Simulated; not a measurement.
## Magnetic state of ErBi from several starts

Does ErBi prefer parallel or opposed moments?

Method: PBE with U = 6 eV on Er f; plane-wave spin-polarised DFT, collinear, default PAW files, self-consistent single point.

In doubt: a part-filled 4f shell, where there is one, can sit in one of many states, so energies may not be the lowest and differences between runs may mislead.

## 1. The structure

It takes space group Fm-3m (No. 225, cubic). Conventional cell: a = 6.186 Å, b = 6.186 Å, c = 6.186 Å, α = 90.00°, β = 90.00°, γ = 90.00°. Nearest to Er lie 6 Bi at 3.09 Å. Bi has 6 Er at 3.09 Å nearest. Farther neighbours are not listed.

Structure file:

```cif
data_structure
_symmetry_space_group_name_H-M 'P 1'
_symmetry_Int_Tables_number 1
_cell_length_a 4.3742
_cell_length_b 4.3742
_cell_length_c 4.3742
_cell_angle_alpha 60.000
_cell_angle_beta 60.000
_cell_angle_gamma 60.000
_cell_volume 59.18
loop_
_atom_site_label
_atom_site_type_symbol
_atom_site_fract_x
_atom_site_fract_y
_atom_site_fract_z
_atom_site_occupancy
Er1 Er 0.50000 0.50000 0.50000 1
Bi2 Bi 0.00000 0.00000 0.00000 1
```

## 2. Run 1 (ferro +)

The first start has every moment pointing the same way.

Contents of input.yaml:

```yaml
crystal:
  lattice:
    - [0.0, 3.093, 3.093]
    - [3.093, 0.0, 3.093]
    - [3.093, 3.093, 0.0]
  atoms:
    - { symbol: Er, position: [0.5, 0.5, 0.5], spin: 3.0 }
    - { symbol: Bi, position: [0.0, 0.0, 0.0] }
magnetization:
  spin_polarized: true
kpoints:
  mp_grid: { grid: [12, 12, 12] }
hamiltonian:
  xc: pbe
  hubbard: { sites: [{ species: Er, l: f, u_eff: 6.0 }] }
scf:
  occupations: { method: fermi_dirac, width: 0.1 }
checkpoint:
  write: ground.run
  compress: false
  write_wavefunctions: false
  write_every: 100000
```

The run is started by

```
$ dft run input.yaml --threads 2 --pin off --max-ram 5120MiB --backend cpu --events-out ev --progress --plain --runs-dir out
```

Numbers of over 12 decimals in the logs are rounded to 6 here.

What it wrote:

```text
Er: projections on atomic orbitals take those of the free atom [Kr 4d10] 4f12 5s2 5p6 5d0 6s2, of charge +0.00 (hamiltonian.pseudopotentials.projection_atoms); the dataset's partial waves leave at most 1.3e-4 of an orbital's norm unspanned inside its sphere
Bi: projections on atomic orbitals take those of the free atom [Xe 4f14] 5d10 6s2 6p3, of charge +0.00 (hamiltonian.pseudopotentials.projection_atoms); the dataset's partial waves leave at most 4.7e-5 of an orbital's norm unspanned inside its sphere
Engine: dft, aarch64-unknown-linux-gnu
Pseudopotentials: kind: paw
Pseudopotential: Er, paw, valence charge 22, recommended cutoff 420 eV (normal), Er.paw
Pseudopotential: Bi, paw, valence charge 15, recommended cutoff 420 eV (normal), Bi.paw
Functional definition: PBE
  parameter kappa = 0.804
  parameter beta = 0.066725
  exchange = pbe_x(kappa = kappa, mu = beta*pi^2/3)
  correlation = pbe_c(beta = beta)
Crystal: 2 atoms, lattice volume = 59.179 Å³
Basis set: ecut = 420 eV, 1139 PW (Γ)
Bands: 26, of which v1, the nominal top of the filled ones, is band 19 counted from 1 (18 counted from 0)
Symmetry: 48 space group operations
Space group: Fm-3m (ITA 225), of the structure as read, at distance tolerance 3.9e-5 Å
Magnetic group: BNS 225.116 (UNI 1618), of the structure as read, at distance tolerance 3.9e-5 Å
k-points: 72 of 1728
Non-local potential: Er, projectors of the file, l = 0: 3, l = 1: 2, l = 2: 2, l = 3: 3
Non-local potential: Bi, projectors of the file, l = 0: 2, l = 1: 2, l = 2: 2, l = 3: 2
PAW form: soft (Blöchl's): semilocal exchange-correlation on the pseudo side does not see the compensation charge
PAW one-centre angular grid: Er, 590 points (default); XC on 64 Gauss nodes
PAW one-centre angular grid: Bi, 590 points (default); XC on 64 Gauss nodes
Initial density: superposition of atomic densities (chi_scale 0.1, normalization cell, long waves kept (reshape's long-wave potential 0.00 eV rms))
Initial wavefunctions: pseudopotential atomic-orbital guess
Functional: x = pbe(κ = 0.804, μ = 0.219515), c = pbe(β = 0.066725)
SCF iter   1: F=—  HF=-24484.347075 eV  |F-HF|=—  |Δ(HF+E_count)|=         —  Δρ=3.06e-2 (↑2.47e-2 ↓3.06e-2)  dr2=9.61e-1  dr2_m=2.11e-1  M=2.795 μB ∫|m|=2.816 μB  β_m=0.30  ethr=3.10e-3  ⟨swp⟩=5.8  Hψ=14859  notcnv=0  defer=98
preconditioner: auto → Kerker (q_TF=auto, 2.523 Å⁻¹)  [metal: Δε(μ)=0.027 eV  Ē_g=16.328 eV  σ=0.100 eV  W_gap=0.07  n_scr=14 (ndim 8)  ℏωp=28.6 eV  f_vac=0.000  D(μ)=0.73/eV (n_scr^D=0)]
spin=Collinear: Kerker preconditioning applied to the charge; magnetization (m = ρ↑ − ρ↓) channel mixes plain (no charge-response kernel on spin).
SCF iter   2: F=—  HF=-24484.234798 eV  |F-HF|=—  |Δ(HF+E_count)|=   1.12e-1  Δρ=2.72e-2 (↑1.83e-2 ↓2.72e-2)  dr2=4.51e-1  dr2_m=1.71e-1  M=2.845 μB ∫|m|=2.873 μB  β_m=0.52  ethr=2.60e-3  ⟨swp⟩=1.5  Hψ=5111  notcnv=0
SCF iter   3: F=—  HF=-24484.478406 eV  |F-HF|=—  |Δ(HF+E_count)|=   2.44e-1  Δρ=1.68e-2 (↑3.12e-3 ↓1.68e-2)  dr2=1.40e-1  dr2_m=3.95e-2  M=3.002 μB ∫|m|=3.047 μB  β_m=0.77  ethr=1.22e-3  ⟨swp⟩=2.3  Hψ=7366  notcnv=0
SCF iter   4: F=—  HF=-24484.652994 eV  |F-HF|=—  |Δ(HF+E_count)|=   1.75e-1  Δρ=9.60e-3 (↑5.19e-3 ↓9.60e-3)  dr2=7.02e-2  dr2_m=3.33e-3  M=3.010 μB ∫|m|=3.066 μB  β_m=0.56  ethr=3.78e-4  ⟨swp⟩=2.9  Hψ=9169  notcnv=0  defer=1
SCF iter   5: F=—  HF=-24484.526517 eV  |F-HF|=—  |Δ(HF+E_count)|=   1.26e-1  Δρ=2.71e-3 (↑1.03e-3 ↓2.71e-3)  dr2=2.37e-3  dr2_m=1.10e-3  M=3.012 μB ∫|m|=3.069 μB  β_m=0.78  ethr=1.90e-4  ⟨swp⟩=2.0  Hψ=8562  notcnv=0
SCF iter   6: F=—  HF=-24484.545579 eV  |F-HF|=—  |Δ(HF+E_count)|=   1.91e-2  Δρ=1.92e-3 (↑4.26e-4 ↓1.92e-3)  dr2=1.47e-3  dr2_m=5.22e-4  M=2.988 μB ∫|m|=3.037 μB  β_m=0.89  ethr=6.42e-6  ⟨swp⟩=2.4  Hψ=7439  notcnv=0
SCF iter   7: F=—  HF=-24484.550528 eV  |F-HF|=—  |Δ(HF+E_count)|=   4.95e-3  Δρ=9.86e-4 (↑2.19e-4 ↓9.86e-4)  dr2=6.28e-4  dr2_m=1.17e-4  M=2.975 μB ∫|m|=3.021 μB  β_m=0.95  ethr=3.97e-6  ⟨swp⟩=2.0  Hψ=6928  notcnv=0
SCF iter   8: F=—  HF=-24484.550805 eV  |F-HF|=—  |Δ(HF+E_count)|=   2.76e-4  Δρ=2.18e-4 (↑7.80e-5 ↓2.18e-4)  dr2=2.55e-5  dr2_m=8.37e-6  M=2.971 μB ∫|m|=3.017 μB  β_m=0.97  ethr=1.70e-6  ⟨swp⟩=2.1  Hψ=6674  notcnv=0
SCF iter   9: F=—  HF=-24482.465366 eV  |F-HF|=—  |Δ(HF+E_count)|=         —  Δρ=1.13e-1 (↑5.07e-2 ↓1.13e-1)  dr2=2.32e0  dr2_m=3.63e0  M=1.655 μB ∫|m|=1.724 μB  β_m=0.97  ethr=6.90e-8  ⟨swp⟩=2.9  Hψ=7472  notcnv=0
Mixer restart at iter 9: flushing history
[...]
Symmetry: 4 space group operations
k-points: 476 of 1728
Initial density: handed on by an earlier stage of this run
[...]
iteration 1: the SCF starts in the orbital order of the open f shells that the search before it chose, by its bands or by converging an SCF in each of two, with that order's moments; the next order that was found lies 1 meV higher
preconditioner: auto → Kerker (q_TF=auto, 2.523 Å⁻¹)  [metal: Δε(μ)=0.044 eV  Ē_g=17.083 eV  σ=0.100 eV  W_gap=0.11  n_scr=14 (ndim 8)  ℏωp=28.6 eV  f_vac=0.000  D(μ)=0.36/eV (n_scr^D=0)]
spin=Collinear: Kerker preconditioning applied to the charge; magnetization (m = ρ↑ − ρ↓) channel mixes plain (no charge-response kernel on spin).
[...]
SCF iter   4: F=—  HF=-24484.565856 eV  |F-HF|=—  |Δ(HF+E_count)|=   2.46e-3  Δρ=1.52e-3 (↑8.52e-4 ↓1.52e-3)  dr2=6.21e-3  dr2_m=8.17e-5  M=2.955 μB ∫|m|=3.003 μB  β_m=0.57  ethr=2.70e-6  ⟨swp⟩=2.1  Hψ=46180  notcnv=0  defer=139
SCF iter   5: F=—  HF=-24484.563035 eV  |F-HF|=—  |Δ(HF+E_count)|=   2.82e-3  Δρ=2.16e-4 (↑2.11e-4 ↓2.16e-4)  dr2=9.42e-5  dr2_m=4.18e-7  M=2.957 μB ∫|m|=3.007 μB  β_m=0.79  ethr=2.70e-6  ⟨swp⟩=2.8  Hψ=45100  notcnv=0  defer=139
SCF iter   6: F=—  HF=-24484.563221 eV  |F-HF|=—  |Δ(HF+E_count)|=         —  Δρ=2.99e-4 (↑7.21e-5 ↓2.99e-4)  dr2=3.58e-5  dr2_m=1.14e-5  M=2.954 μB ∫|m|=3.005 μB  β_m=0.79  ethr=2.54e-7  ⟨swp⟩=2.0  Hψ=44230  notcnv=0  defer=139
Mixer restart at iter 6: flushing history
SCF iter   7: F=—  HF=-24484.563259 eV  |F-HF|=—  |Δ(HF+E_count)|=   3.87e-5  Δρ=2.64e-4 (↑4.09e-5 ↓2.64e-4)  dr2=2.82e-5  dr2_m=1.06e-5  M=2.952 μB ∫|m|=3.003 μB  β_m=0.58  ethr=9.68e-8  ⟨swp⟩=2.0  Hψ=39592  notcnv=0  defer=139
SCF iter   8: F=—  HF=-24484.563297 eV  |F-HF|=—  |Δ(HF+E_count)|=   3.79e-5  Δρ=2.39e-4 (↑2.46e-5 ↓2.39e-4)  dr2=3.02e-5  dr2_m=8.46e-6  M=2.950 μB ∫|m|=3.001 μB  β_m=0.74  ethr=7.62e-8  ⟨swp⟩=2.0  Hψ=42262  notcnv=0  defer=139
SCF iter   9: F=—  HF=-24484.563310 eV  |F-HF|=—  |Δ(HF+E_count)|=   1.26e-5  Δρ=7.08e-5 (↑7.08e-5 ↓3.65e-5)  dr2=1.75e-6  dr2_m=9.74e-7  M=2.948 μB ∫|m|=2.999 μB  β_m=0.84  ethr=7.62e-8  ⟨swp⟩=2.8  Hψ=46812  notcnv=0  defer=139
SCF iter  10: F=—  HF=-24484.563313 eV  |F-HF|=—  |Δ(HF+E_count)|=   3.48e-6  Δρ=1.75e-5 (↑9.06e-6 ↓1.75e-5)  dr2=4.75e-7  dr2_m=3.71e-8  M=2.946 μB ∫|m|=2.997 μB  β_m=0.92  ethr=4.73e-9  ⟨swp⟩=3.3  Hψ=60123  notcnv=0  defer=139
SCF iter  11: F=—  HF=-24484.563313 eV  |F-HF|=—  |Δ(HF+E_count)|=   7.51e-8  Δρ=1.02e-5 (↑4.02e-6 ↓1.02e-5)  dr2=1.25e-7  dr2_m=1.18e-8  M=2.946 μB ∫|m|=2.996 μB  β_m=0.96  ethr=1.28e-9  ⟨swp⟩=2.1  Hψ=42033  notcnv=0  defer=139
SCF iter  12: F=-24484.563313 eV  HF=-24484.563313 eV  |F-HF|=1.11e-8  |Δ(HF+E_count)|=   4.00e-8  Δρ=8.35e-6 (↑1.68e-6 ↓8.35e-6)  dr2=3.29e-8  dr2_m=1.13e-8  M=2.945 μB ∫|m|=2.996 μB  ethr=2.70e-10  ⟨swp⟩=5.0  Hψ=108806  notcnv=0
SCF 1 converged in 12 iterations: F = -24484.563313 eV  dr2 = 3.29e-8
  greatest PAW one-centre occupation: 0.993 electrons in one spin orbital (limit 2), on the Er atom at site 0 (counted from 0), in its partial waves of l = 3
SCF converged after 44 iterations (32 of them in the search for the orbital order of the open f shells)
Magnetization: 2.9455 μB (19.9727 up, 17.0273 down)
Absolute magnetization: 2.9935 μB (∫|ρ↑−ρ↓|, with the PAW one-centre terms)
Spin contamination: 0.0192 ħ² per cell (⟨S²⟩ above its minimum at these occupations)
Per-site moments (μB) at R_I (Å): [(2.951038, 1.2758625), (-0.019517, 1.2758625)]
Free energy (F): -24484.563313 eV
Harris-Foulkes:  -24484.563313 eV  (|F-HF|=1.11e-8)
Internal energy: -24484.532198 eV  (E = F + TS)
E sigma→0 (E₀):  -24484.547755 eV
Entropy (-TS):   -0.031116 eV (-15.558 meV/atom)
Fermi energy:    12.650484 eV
--- Per-component energies (eV) ---
  E_band       = -120.633108
  E_kinetic    = 692.553421
  E_local      = -6051.903620  (includes V_loc(G=0)·N_el)
  E_nonlocal   = 1201.200857
  E_hartree    = 2422.794931
  E_xc         = -351.635395
  E_vxc        = -379.288130  (∫ρ·V_xc dr)
  E_hubbard    = 0.334343  (on-site DFT+U / exact-exchange correction)
  E_vhub       = -32.524531  (the Hubbard potential's part of the band-sum identity)
  E_paw        = -17777.360467  (= ΣΔE_a)
  E_vpaw       = -396.272208  (= ΣTr[D̂ρ^β])
  E_aug_tail   = -0.000446  (compensation charges beyond the density's cutoff)
  E_ewald      = -4620.515823
  E_smearing   = -0.031116  (= −TS)
  E_closure    = 0.000000  (closes the sum)
  Σ components = -24484.563313   (vs F -24484.563313, Δ=0.00e0)
--- Band table (eV; the first three rows and the last of 952) ---
  k-point 0 ↑: bands = [... 15 lower, 4.6042, 4.6294, 13.8001, 13.8051, 13.8053, 13.8736, 13.8767, 13.8817, ... 3 higher]
  k-point 1 ↑: bands = [... 15 lower, 4.6035, 4.6296, 12.6444, 13.1419, 13.1421, 14.0612, 14.0640, 14.1714, ... 3 higher]
  k-point 2 ↑: bands = [... 15 lower, 4.6018, 4.6309, 11.2937, 12.3847, 12.3864, 14.2269, 14.2880, 14.2912, ... 3 higher]
  k-point 475 ↓: bands = [... 15 lower, 11.9982, 12.0834, 12.4513, 12.9534, 13.3589, 13.3762, 15.1243, 15.8629, ... 3 higher]
Occupation matrices written to <dir>
```

Wall time 4.8 min (2 threads of Arm Neoverse V2, shared host); peak memory 1.3 GiB.

Site moment by atom:

```
atom  site moment (μB)
 Er1              2.95
 Bi2             -0.02
```

The run ends ferromagnetic, with moments up to 2.95 μB.

## 3. Start 2: antiferro q=(0,0,1/2) +−

Wavevectors q are in fractions of the reciprocal vectors of the first cell as typed.

Now an order with opposed moments, at the same cutoff and smearing.

The shells start from the occupation matrices of the lowest run so far, in the hope that the orders share one orbital state.

The cell is doubled to 4 atoms to hold this order.

Contents of input.yaml:

```yaml
crystal:
  lattice:
    - [0.0, 3.093, 3.093]
    - [3.093, 0.0, 3.093]
    - [6.186, 6.186, 0.0]
  atoms:
    - { symbol: Er, position: [0.5, 0.5, 0.25], spin: 3.0 }
    - { symbol: Er, position: [0.5, 0.5, 0.75], spin: -3.0 }
    - { symbol: Bi, position: [0.0, 0.0, 0.0] }
    - { symbol: Bi, position: [0.0, 0.0, 0.5] }
magnetization:
  spin_polarized: true
kpoints:
  mp_grid: { grid: [12, 12, 6] }
hamiltonian:
  xc: pbe
  hubbard:
    occupation_matrices:
      a0_more:
        matrix:
          - [0.9971, 0.0, -0.0003, 0.0001, 0.0, 0.0, 0.0001]
          - [0.0, 0.9975, 0.0, 0.0, 0.0002, 0.0, 0.0]
          - [-0.0003, 0.0, 0.9973, -0.0001, 0.0, 0.0, 0.0]
          - [0.0001, 0.0, -0.0001, 0.9972, 0.0, 0.0, -0.0003]
          - [0.0, 0.0002, 0.0, 0.0, 0.9964, -0.0003, 0.0]
          - [0.0, 0.0, 0.0, 0.0, -0.0003, 0.9974, 0.0]
          - [0.0001, 0.0, 0.0, -0.0003, 0.0, 0.0, 0.997]
      a0_less:
        matrix:
          - [0.2802, 0.0, -0.3791, 0.1112, 0.0, 0.0, 0.0735]
          - [0.0, 0.9221, 0.0, 0.0, 0.2382, 0.1131, 0.0]
          - [-0.3791, 0.0, 0.7352, -0.074, 0.0, 0.0, -0.1588]
          - [0.1112, 0.0, -0.074, 0.6992, 0.0, 0.0, -0.4307]
          - [0.0, 0.2382, 0.0, 0.0, 0.2505, -0.3549, 0.0]
          - [0.0, 0.1131, 0.0, 0.0, -0.3549, 0.8295, 0.0]
          - [0.0735, 0.0, -0.1588, -0.4307, 0.0, 0.0, 0.366]
    sites:
      - { site: 0, l: f, u_eff: 6.0, starting_ns: [{ spin: up, occupation_matrix: a0_more }, { spin: down, occupation_matrix: a0_less }] }
      - { site: 1, l: f, u_eff: 6.0, starting_ns: [{ spin: up, occupation_matrix: a0_less }, { spin: down, occupation_matrix: a0_more }] }
scf:
  occupations: { method: fermi_dirac, width: 0.1 }
  lower_state_search: "off"
checkpoint:
  write: ground.run
  compress: false
  write_wavefunctions: false
  write_every: 100000
```

What it wrote:

```text
Warning: crystal.symmetry: narrowed to the stabiliser of the occupation matrices — unitary ops 12 → 2, anti-unitary 12 → 2; lowered by the specified shells (site 0, l: f), (site 1, l: f); largest admitted image defect 4.4e-16, smallest excluded 8.5e-2 — at a splitting's scale: the group the occupation matrices' own texture admits
[...]
Crystal: 4 atoms, lattice volume = 118.359 Å³
Basis set: ecut = 420 eV, 2309 PW (Γ)
Bands: 48, of which v1, the nominal top of the filled ones, is band 37 counted from 1 (36 counted from 0)
Symmetry: 2 space group operations
k-points: 436 of 864
[...]
Starting moments: Σ|m| = 6 μB on 2 of 4 sites
[...]
iter 1 solved again at ethr=2.81e-3 eV; its pass at ethr=3.10e-3 eV (dr2=2.08e0 eV) is discarded
[...]
SCF iter   7: F=—  HF=-48969.085452 eV  |F-HF|=—  |Δ(HF+E_count)|=   4.22e-2  Δρ=2.66e-3 (↑2.66e-3 ↓2.66e-3)  dr2=3.48e-2  dr2_m=9.84e-4  M=0.000 μB ∫|m|=6.052 μB  β_m=0.30  ethr=9.95e-5  ⟨swp⟩=1.5  Hψ=24899  notcnv=0  defer=459
[...]
spin-set hold released at iteration 7 (site moments contracting): the magnetisation degrees of freedom join the quasi-Newton model from the next iteration; the mixer history was flushed
SCF iter   8: F=—  HF=-48969.105978 eV  |F-HF|=—  |Δ(HF+E_count)|=   2.05e-2  Δρ=1.81e-3 (↑1.81e-3 ↓1.81e-3)  dr2=3.38e-3  dr2_m=3.13e-3  M=0.000 μB ∫|m|=6.019 μB  β_m=0.46  ethr=4.70e-5  ⟨swp⟩=2.0  Hψ=33688  notcnv=0  defer=459
[...]
SCF iter  16: F=-48969.128941 eV  HF=-48969.128941 eV  |F-HF|=1.60e-8  |Δ(HF+E_count)|=   5.33e-7  Δρ=2.29e-6 (↑2.29e-6 ↓2.29e-6)  dr2=1.45e-8  dr2_m=1.97e-9  M=0.000 μB ∫|m|=6.034 μB  ethr=1.35e-10  ⟨swp⟩=4.0  Hψ=68374  notcnv=0
SCF 1 converged in 16 iterations: F = -48969.128941 eV  dr2 = 1.45e-8
[...]
SCF converged after 16 iterations
Magnetization: 0.0000 μB (37.0000 up, 37.0000 down)
Absolute magnetization: 6.0287 μB (∫|ρ↑−ρ↓|, with the PAW one-centre terms)
[...]
Per-site moments (μB) at R_I (Å): [(2.962374, 1.2758625), (-2.962374, 1.2758625), (1.4825812150001935e-17, 1.2758625), (-1.3829596010424738e-17, 1.2758625)]
Free energy (F): -48969.128941 eV
[...]
Internal energy: -48969.067166 eV  (E = F + TS)
E sigma→0 (E₀):  -48969.098054 eV
Entropy (-TS):   -0.061775 eV (-15.444 meV/atom)
Fermi energy:    12.645743 eV
[...]
--- Specified on-site occupations, and those of the state reported ---
  electrons in the specified blocks: 22.1252 specified, 22.1303 found
  site 1 (l=f) ↑: largest change of an orbital's occupation 0.0018; electrons 4.0827 specified, 4.0851 found; spectral distance 0.0021
  site 0 (l=f) ↓: largest change of an orbital's occupation 0.0018; electrons 4.0827 specified, 4.0851 found; spectral distance 0.0021
[...]
Occupation matrices written to <dir>
```

Elapsed: 1.7 min, on 2 threads; peak memory 3.3 GiB; 3.4 min of CPU time.

Site moment by atom:

| atom | site moment (μB) |
| --- | --- |
| Er1 | 2.96 |
| Er2 | -2.96 |
| Bi3 | 0.00 |
| Bi4 | 0.00 |

The run ends antiferromagnetic, with moments up to 2.96 μB, 0.579 meV an atom below the first run in free energy.

(Continued in part 2 of 2.)

[Logs and program files are shortened in this print: banners, set-up blocks, solver, clock and traceback lines can be left out without a mark of their own.]

[Logs are printed without paths, hosts, clocks, repeated set-up lines and the standing remarks that a program may print on its own settings, such as how far it seeks lower states.]

[Hosts, paths, dates, database ids (printed as entryN), source tags and the programs' standing remarks are cut or masked in the printed files.]

[Where a cell is said to come from a database of computed structures, the database is the Materials Project.]
